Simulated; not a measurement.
# SiC (F-43m): Pt_Si, q = +1, part 2 of 2

One charge state (+1) of a substitutional impurity in SiC (F-43m), run in a cell of 54 host atoms with 1 Si taken out and 1 Pt put in.

Plane-wave PAW DFT, r2SCAN; relaxation and single points of a defect supercell at fixed charge in a uniform background.

So far: Starting point; Relaxing the atoms, r2SCAN.

### 3. Single point on the relaxed structure

Level of this step: plane-wave PAW DFT, r2SCAN; single point of a charged defect supercell on the structure relaxed with r2SCAN; PAW set soft_1.

This run also reports how far each state near the gap is spread, and the spin density at the nuclei.

Contents of qp1_M1.point/input.yaml:

```yaml
crystal:
  checkpoint: "../qp1_M1.relax.run"
  host: checkpoint
total_charge: 1
basis:
  ecutwfc: 500
  xc_grid: 2
hamiltonian:
  xc: r2scan
  pseudopotentials: { kind: paw, paw: { folder: soft_1 } }
kpoints:
  mp_grid: { grid: [2, 2, 2], shift: [0.5, 0.5, 0.5] }
magnetization:
  spin_polarized: true
  initial_magnetization: 1
  spin_locking: { lock_magnetization: hard }
scf:
  occupations: { method: fixed }
  max_iter: 100
output:
  forces: true
  eigenvalues: true
  charged_corrections:
    epsilon: 7.06
    static_epsilon: 10.43
    defect_position: [0.333333, 0.666667, 0.666667]
  eigenstates: { localisation: true }
  populations: true
  efg: {}
checkpoint:
  read: "../qp1_M1.relax.run"
  write: "../qp1_M1.point.run"
  compress: false
  write_wavefunctions: false
  write_every: 100000
```

Command:

```
$ dft run input.yaml --threads 4 --pin off --max-ram 7536MiB --backend cpu --events-out ev --progress --plain --runs-dir out
```

Numbers of over 12 decimals in the logs are rounded to 6 here.

What it wrote:

```text
[...]
crystal.checkpoint: the structure is that of <dir>, a `relax` run, at its step 5: its result, under r2scan at a charge of 1 e; 54 atoms read, 0 with a starting moment; crystal.structure_sha256 for this input is
Pt: output.efg is read without spin–orbit coupling, which moves field gradients at and beside such atoms by some per cent and up to a factor of two; PAW files take it under magnetization.noncollinear and magnetization.spin_orbit
[...]
Crystal: 54 atoms, lattice volume = 558.142 Å³
Basis set: ecut = 500 eV, 14163 PW (Γ), exchange–correlation on 144×144×144 points (8 copies of the dense FFT grid, shifted against one another)
Bands: 169, of which v1, the nominal top of the filled ones, is band 115 counted from 1 (114 counted from 0)
Symmetry: 1 space group operations
[...]
k-points: 4 of 8 (time reversal used)
[...]
Stability of the state it starts from, as read at its close in the collinear treatment: not read, because the mixer in use, unlike msr1, does not test its closes by its own steps (another_mixer); its run was given moments
Starting moments: Σ|m| = 1 μB on 54 of 54 sites; this step starts from the density that it was given
[...]
SCF iter   1: F=—  HF=-35970.880302 eV  |F-HF|=—  |Δ(HF+E_count)|=         —  Δρ=4.73e-7 (↑4.73e-7 ↓4.69e-7)  dr2=3.09e-9  dr2_τ=2.61e-11  dr2_m=6.96e-12  M=1.000 μB ∫|m|=1.047 μB  β_m=1.20  ethr=4.27e-12  ⟨swp⟩=3.0  Hψ=3194  notcnv=0
[...]
SCF iter   2: F=-35970.880302 eV  HF=-35970.880302 eV  |F-HF|=1.08e-9  |Δ(HF+E_count)|=  8.80e-10  Δρ=3.54e-7 (↑3.54e-7 ↓3.52e-7)  dr2=1.79e-9  dr2_τ=1.38e-11  dr2_m=7.57e-13  M=1.000 μB ∫|m|=1.047 μB  ethr=1.35e-12  ⟨swp⟩=2.0  Hψ=1844  notcnv=0
SCF 1 converged in 2 iterations: F = -35970.880302 eV  dr2 = 1.79e-9
[...]
this state was not tested for a lower state beside it, because the mixer in use, unlike msr1, does not test its closes by its own steps (another_mixer; see scf.mixing.algorithm and scf.lower_state_search)
SCF converged after 2 iterations
Magnetization: 1.0000 μB (115.0000 up, 114.0000 down)
Absolute magnetization: 1.0486 μB (∫|ρ↑−ρ↓|, with the PAW one-centre terms)
[...]
Per-site moments (μB) at R_I (Å): [(0.000191835, 0.777067), (0.000488634, 0.775250), (0.00022238, 0.777254), [... 51 left out ...]
Free energy (F): -35970.880302 eV
[...]
Internal energy: -35970.880302 eV  (E = F + TS)
E sigma→0 (E₀):  -35970.880302 eV
Fermi energy:    10.821387 (↑ 10.873176, ↓ 9.521440) eV
[...]
--- Forces (eV/Å), atoms counted from 1 ---
  atom   1  Si    -0.00081065     0.00220234     0.00308106
  atom   2  C      0.00319784     0.00001306    -0.00024325
  [... 2 atoms left out ...]
  atom   5  Si    -0.00921463     0.00332285    -0.00171902
  [... 7 atoms left out ...]
  atom  13  Si    -0.00755044     0.00248759    -0.00157993
  [... 4 atoms left out ...]
  atom  18  C      0.01093746    -0.01198220    -0.01633228
  [... 4 atoms left out ...]
  atom  23  Si    -0.00137188     0.00204944    -0.00487458
  [... 1 atom left out ...]
  atom  25  Si    -0.00221611    -0.00098799     0.00223441
  [... 4 atoms left out ...]
  atom  30  C     -0.01147586     0.00723506    -0.01740413
  atom  31  Si    -0.00666724    -0.00154366    -0.00334551
  [... 2 atoms left out ...]
  atom  34  C     -0.01021004    -0.00584136     0.01262091
  atom  35  Pt    -0.00404558    -0.00103798     0.00914617
  atom  36  C      0.00285614     0.00352335     0.00929435
  [... 18 atoms left out ...]
  max |Σ_I F_I| component: 6.12e-3 eV/Å
--- PAW observables at the nuclei: V_zz in 10²¹ V/m², potentials from the cell's mean, atoms counted from 1 ---
  [... 8 lines on atoms farther from the defect left out ...]
  atom   5  Si V_zz =    +1.085806   η = 0.2944   by run symmetry: allowed
            electrostatic potential = -1362.070639 V   contact ρ = 12850.879881 e/Å³   contact ρ_s (e/Å³): all electrons +0.095317, valence +0.094975
  [... 14 lines on atoms farther from the defect left out ...]
  atom  13  Si V_zz =    +1.080186   η = 0.3011   by run symmetry: allowed
[...]
atom  18  C  V_zz =    +3.278119   η = 0.0441   by run symmetry: allowed
[...]
atom  23  Si V_zz =    +1.132349   η = 0.0797   by run symmetry: allowed
[...]
atom  25  Si V_zz =    +1.084913   η = 0.2930   by run symmetry: allowed
[...]
atom  30  C  V_zz =    +3.279047   η = 0.0438   by run symmetry: allowed
[...]
atom  31  Si V_zz =    +1.123065   η = 0.0905   by run symmetry: allowed
[...]
atom  34  C  V_zz =    +3.278879   η = 0.0420   by run symmetry: allowed
[...]
atom  35  Pt V_zz =    +5.256510   η = 0.0085   by run symmetry: allowed
[...]
atom  36  C  V_zz =    +3.499330   η = 0.0018   by run symmetry: allowed
[...]
--- Charged-cell corrections in eV (Makov–Payne, q = +1.000 e, ε = 7.060 of the electrons, 10.430 with the ions) ---
[...]
E_corr1          = +0.357746  (monopole, q²α_M/2εL)
  F Makov-Payne    = n/a  (the rows are of the electrons' constant alone; dft place-levels tells what screens the charge)
[...]
--- Band table (eV; the first three rows and the last of 8) ---
[...]
[... further k-points left out ...]
--- Löwdin populations: 54 sites ---
  site symbol       q [e]    m [muB]
     0     Si      2.9306     0.0005
     1      C      4.9616     0.0008
  [... 2 atoms left out ...]
     4     Si      2.9543     0.0093
  [... 7 atoms left out ...]
    12     Si      2.9545     0.0093
  [... 4 atoms left out ...]
    17      C      4.8218     0.1149
  [... 4 atoms left out ...]
    22     Si      2.9524     0.0026
  [... 1 atom left out ...]
    24     Si      2.9545     0.0093
  [... 4 atoms left out ...]
    29      C      4.8218     0.1150
    30     Si      2.9523     0.0026
  [... 2 atoms left out ...]
    33      C      4.8222     0.1155
    34     Pt     16.9847     0.2720
    35      C      4.8094     0.1085
  [... 18 atoms left out ...]
  spilling = 0.009597 (of n_electrons = 229.000000)
```

The job ended after 44 s (4 threads of Arm Neoverse V2, shared host; peak memory 2.8 GiB; 2.8 min of CPU time).

States next to the filling edge at the first k-point, on the run's own zero (eigenstates.tsv). The participation number counts the atoms that a state is spread over, of 54; bands count from 0.

```
spin  band  energy (eV)  occupation  participation  largest share on  share
down   108        8.925        1.00           35.0               C44   0.06
down   109        8.945        1.00           33.6               C10   0.06
down   110        9.175        1.00           27.7              Pt35   0.10
down   111        9.176        1.00           27.6              Pt35   0.10
down   112        9.521        1.00           33.3               C10   0.05
down   113        9.521        1.00           33.3               C10   0.05
down   114       11.122        0.00            7.5              Pt35   0.27
down   115       11.566        0.00            7.9              Pt35   0.25
down   116       11.568        0.00            7.9              Pt35   0.25
down   117       12.783        0.00           48.3              Si37   0.03
down   118       12.840        0.00           47.8               Si9   0.03
  up   109        8.932        1.00           33.0               C10   0.06
  up   110        9.136        1.00           30.3               C36   0.08
  up   111        9.136        1.00           30.3              Pt35   0.08
  up   112        9.505        1.00           32.8               C10   0.05
  up   113        9.506        1.00           32.8               C10   0.05
  up   114       10.873        1.00            7.4              Pt35   0.27
  up   115       11.265        0.00            8.0              Pt35   0.24
  up   116       11.266        0.00            8.0              Pt35   0.24
  up   117       12.759        0.00           48.5               Si9   0.03
  up   118       12.821        0.00           47.8               Si9   0.03
  up   119       12.821        0.00           47.8               Si9   0.03
```

Löwdin populations of the atoms near the centre, and their excess over far atoms of the same element, which can also hold differences between inequivalent host sites (the log counts sites from 0):

```
atom  distance from the centre (Å)  electrons  excess
Pt35                          0.01     16.985       -
 C36                          2.02      4.809  -0.145
 C18                          2.02      4.822  -0.133
 C30                          2.03      4.822  -0.132
 C34                          2.03      4.822  -0.132
Si31                          3.10      2.952   0.021
Si13                          3.10      2.954   0.023
Si23                          3.11      2.952   0.021
```

The largest moments in the atoms' spheres: Pt35 0.19, C36 0.06, C34 0.05, C30 0.05, C18 0.05, C32 0.01 μB.

Isotropic hyperfine couplings from the contact spin densities (Fermi contact term with core polarisation, no dipolar part), the largest:

```
atom  isotope  distance from the centre (Å)  contact spin density (e/Å³)  A (MHz)
Pt35    195Pt                          0.01                        -3.01   -435.4
 C42      13C                          4.75                        0.170     28.4
 C20      13C                          4.75                        0.170     28.3
 C50      13C                          4.74                        0.170     28.3
 C34      13C                          2.03                        0.154     25.7
 C30      13C                          2.03                        0.153     25.5
 C18      13C                          2.02                        0.153     25.4
 C36      13C                          2.02                        0.132     21.9
 C32      13C                          4.74                        0.109     18.1
 C54      13C                          4.75                        0.108     18.0
```

From the caveats of place-levels on the r2SCAN run of this state at a 2×2×2 shifted mesh, each cut to its opening words:

- charge +1 (1 μB): its alignment with the host at atomic sites is doubtful: the mean over the far sites moves by -0.1105 eV from their farther parts to their nearer, more than [...]
- charge +1 (1 μB): flagged: stability check not made

### 4. Summary of results

```yaml
charge: +1
total_moment: 1.00 μB, locked in the input
energy_gained_in_the_first_finished_relaxation_of_this_state_as_set_up: 3.20 eV, from the randomly displaced start
largest_displacement_from_the_ideal_sites: 0.14 Å
neighbours_of_pt35: C 2.02, C 2.02, C 2.02, C 2.02, Si 3.11, Si 3.11, Si 3.11, Si 3.11, Si 3.11, Si 3.11, Si 3.11, Si 3.11, Si 3.11, Si 3.11 Å
correction_by_place_levels_image_charge_and_alignment_r2scan: 0.57 eV
move_of_pt35_off_its_site: 0.00 Å
states_at_the_filling_edge: highest filled above lowest empty
```

**Reading.** At charge +1 the cell relaxes by 3.20 eV from its start (a figure that depends in part on that start) in its first finished relaxation; after the last one (r2SCAN) atoms stand up to 0.14 Å from the ideal sites. place-levels (r2SCAN) holds charge +1 at 1 μB, and puts (+1/0) at 0.89 eV above the valence top, with a gap of 1.71 eV. The energy fell by 3.197 eV from the randomly displaced start; against the sites as typed, C18 ends farthest off, by 0.14 Å, once the mean shift is taken out. Against a neutral run at the same places, place-levels reads the difference in charge as narrow (1.21 Å where it is widest against the cell, wide from 1.31 Å); the carrier so read can be that of either run. Under r2SCAN at a 2×2×2 shifted mesh, the highest filled level lies above the lowest empty one, over k-points or spin channels, which fixed occupations don't describe. What this leaves open: r2SCAN makes the gap too small and tends to spread out bound carriers; spin–orbit coupling, which can matter with heavy atoms, is left out.

[Logs are printed without paths, hosts, clocks, repeated set-up lines and the standing remarks that a program may print on its own settings, such as how far it seeks lower states.]

[Hosts, paths, dates, database ids (printed as entryN), source tags and the programs' standing remarks are cut or masked in the printed files.]

[A defect's name tells the site on which it was built; relaxed atoms can leave that site.]

[For some hosts the program warned that the k-mesh of the response run may be too coarse for force constants and the static dielectric constant; such warnings are not shown here.]
